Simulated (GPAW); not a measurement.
# BaFeO3: exchange couplings by hand from total energies

Can a spin model with two couplings foretell the energy of a further order of BaFeO3?

Calculated with GPAW 26.7.0; PBE with U = 4.5 eV on Fe d; plane waves with GPAW's PAW setups, scalar-relativistic.

The database entry behind the starting cell differs from later determinations by our own check (an axis about 1.3 % long against later determinations), so it need not match the best structure at ambient conditions.

## Step 1: Set-up

It takes space group Pm-3m (No. 221, cubic). Conventional cell: a = 4.020 Å, b = 4.020 Å, c = 4.020 Å, α = 90.00°, β = 90.00°, γ = 90.00°. Nearest to Ba lie 12 O at 2.84 Å. Nearest to Fe lie 6 O at 2.01 Å. Nearest to O lie 2 Fe at 2.01 Å and 4 Ba at 2.84 Å. Farther neighbours and most contacts between anions are not listed.

## Step 2: The parallel order

All energies count from this run. A Hubbard U of customary size acts on the open shell; it was not fitted to this crystal.

Input file order1.py:

```python
import json
import numpy as np
from ase import Atoms
from ase.parallel import paropen, parprint
from gpaw import GPAW

atoms = Atoms(['Ba', 'Fe', 'O', 'O', 'O'],
    cell=[[4.02, 0.0, 0.0],
         [0.0, 4.02, 0.0],
         [0.0, 0.0, 4.02]],
    scaled_positions=[[0.0, 0.0, 0.0],
         [0.5, 0.5, 0.5],
         [0.5, 0.5, 0.0],
         [0.0, 0.5, 0.5],
         [0.5, 0.0, 0.5]],
    pbc=True,
    magmoms=[0.0, 4.0, 0.0, 0.0, 0.0])
atoms.calc = GPAW(mode={'name': 'pw', 'ecut': 700},
    xc='PBE',
    kpts={'size': (6, 6, 6), 'gamma': True},
    occupations={'name': 'fermi-dirac', 'width': 0.05},
    convergence={'density': 1e-05, 'energy': 1e-05},
    maxiter=200,
    setups={'Fe': ':d,4.5'},
    symmetry={'tolerance': 1e-4},
    txt='order1.txt')
e = atoms.get_potential_energy(force_consistent=True)
res = {'free_energy': e, 'energy_sigma0': atoms.get_potential_energy(), 'fermi_energy': atoms.calc.get_fermi_level()}
res['moments'] = atoms.get_magnetic_moments().tolist()
res['total'] = atoms.get_magnetic_moment()
parprint('site moments (muB):', np.round(res['moments'], 3))
parprint(f"total moment: {res['total']:.3f} muB")
parprint(f'free energy: {e:.6f} eV')
atoms.calc.write('order1.gpw')
n = atoms.calc.get_pseudo_density()
up, down = (atoms.calc.get_pseudo_density(spin=i) for i in (0, 1))
np.savez('grids.npz', density=n, spin=up - down)
with paropen('results.json', 'w') as f:
    json.dump(res, f)
```

The run is started by

```bash
> OMP_NUM_THREADS=1 mpirun -n 4 gpaw python order1.py > order1.log
```

Numbers of over 12 decimals in the logs are rounded to 6 here.

What it wrote:

```text
site moments (muB): [2.000e-03 3.987e+00 4.400e-02 4.400e-02 4.400e-02]
total moment: 4.259 muB
free energy: -34.075985 eV

--- order1.txt ---
Input parameters:
  mode=PW(ecut=700),
  convergence={'density': 1e-05, 'energy': 1e-05},
  kpts=MonkhorstPack(size=(6, 6, 6), gamma=True),
  maxiter=200,
  occupations=Occupations(name='fermi-dirac', width=0.05),
  setups={'Fe': ':d,4.5'},
  symmetry=Symmetry(tolerance=0.0001),
[...]
|         13 |         3.830 |     1.000 |         6.901 |     0.915 |
|         14 |         3.830 |     1.000 |         6.901 |     0.915 |
[...]
|         22 |        12.317 |     0.000 |        12.353 |     0.000 |
|         23 |        13.380 |     0.000 |        13.919 |     0.000 |
|         24 |        15.134 |     0.000 |        15.478 |     0.000 |
|         25 |        17.303 |     0.000 |        15.478 |     0.000 |

No gap
No difference between direct/indirect transitions

[key lines of the parts left out:]
Free energy:     -34.075985
Converged in 14 steps
dipole moment: (-35.615433, -35.615433, -35.615433)  # |e|*Ang
Fermi level: 7.020
```

Run time: 17 s. Hardware: 4 MPI ranks of Intel Xeon Platinum 8375C at 2.90GHz (Ice Lake), shared host; peak memory 0.86 GiB; 65 s of CPU time.

Spin moment in the augmentation sphere by atom:

```
atom  spin moment in the augmentation sphere (μB)
 Ba1                                         0.00
 Fe2                                         3.99
  O3                                         0.04
  O4                                         0.04
  O5                                         0.04
```

Read from the output:

```yaml
magnetization: 4.259 μB
final_state: ferromagnetic
```

After 14 cycles the largest moment stands at 3.99 μB.

## Step 3: The orders used for the fit

The other orders were run with the same settings, on meshes that hold the same points. Free energies (smearing 0.05 eV, its entropy term included) are divided by the number of Fe atoms; q is in fractions of the reciprocal vectors of the first run's cell.

```
                order  atoms   mesh  free energy (eV)  eV per Fe  largest moment (μB)
                  F +      5  6×6×6          -34.0760   -34.0760                 3.99
AF q=(1/2,1/2,1/2) +-     10  3×6×6          -67.8002   -33.9001                 4.00
  AF q=(0,1/2,1/2) +-     10  6×3×6          -67.9300   -33.9650                 3.98
```

## Step 4: Counting neighbours

With E = −Σ J e_i·e_j over ordered pairs of unit vectors, turning a neighbour from parallel to opposed costs 2J a Fe atom. So an order lies 2 Σ n J over the parallel one, n being the opposed neighbours in each shell.

```
shell  distance (Å)  neighbours  opposed in AF q=(1/2,1/2,1/2) +-  opposed in AF q=(0,1/2,1/2) +-  opposed in AF q=(0,0,1/2) +-
   J1          4.02           6                                 6                               4                             2
   J2          5.69          12                                 0                               8                             8
   J3          6.96           8                                 8                               0                             8
```

Only J1 and J2 are kept.

## Step 5: Solving

```
2 × 6 × J1 = +175.88 meV    (AF q=(1/2,1/2,1/2) +-)
2 × 4 × J1 + 2 × 8 × J2 = +111.00 meV    (AF q=(0,1/2,1/2) +-)
J1 = +14.66 meV
J2 = -0.39 meV
```

## Step 6: The test

The couplings now give the orders that were left out:

```
2 × 2 × (+14.66) + 2 × 8 × (-0.39) = +52.40 meV    (AF q=(0,0,1/2) +-)
```

The runs themselves:

```
            order  atoms   mesh  free energy (eV)  eV per Fe  largest moment (μB)  over the parallel order (meV)  foretold (meV)
AF q=(0,0,1/2) +-     10  6×6×3          -68.0175   -34.0087                 3.98                         +67.25          +52.40
```

## Step 7: Results

* J1 (Fe–Fe at 4.02 Å): 14.7 meV
* J2 (Fe–Fe at 5.69 Å): -0.39 meV
* largest miss on the orders left out: 15 meV

In words: The model misses the order left out by 15 meV, 8.4 % of the span of the orders, so it holds only roughly. The first dropped shell that the test feels is J3 at 6.96 Å. The site moments spread by 0.63 % over the orders. In a metal couplings reach far, and the mesh was not tested. The couplings are effective ones: further shells with opposed neighbours are folded into them or show in the miss. No mean-field temperature is given: it needs a model that holds, an unfrustrated order and couplings in all three dimensions. The net moment is no whole number, as in a metal, where a U can create or inflate moments that the crystal lacks.

[Logs and program files are shortened in this print: banners, set-up blocks, solver, clock and traceback lines can be left out without a mark of their own.]

[Logs are printed without paths, hosts, clocks, repeated set-up lines and the standing remarks that a program may print on its own settings, such as how far it seeks lower states.]

[Hosts, paths, dates, database ids (printed as entryN), source tags and the programs' standing remarks are cut or masked in the printed files.]

[Where a cell is said to come from a database of computed structures, the database is the Materials Project.]
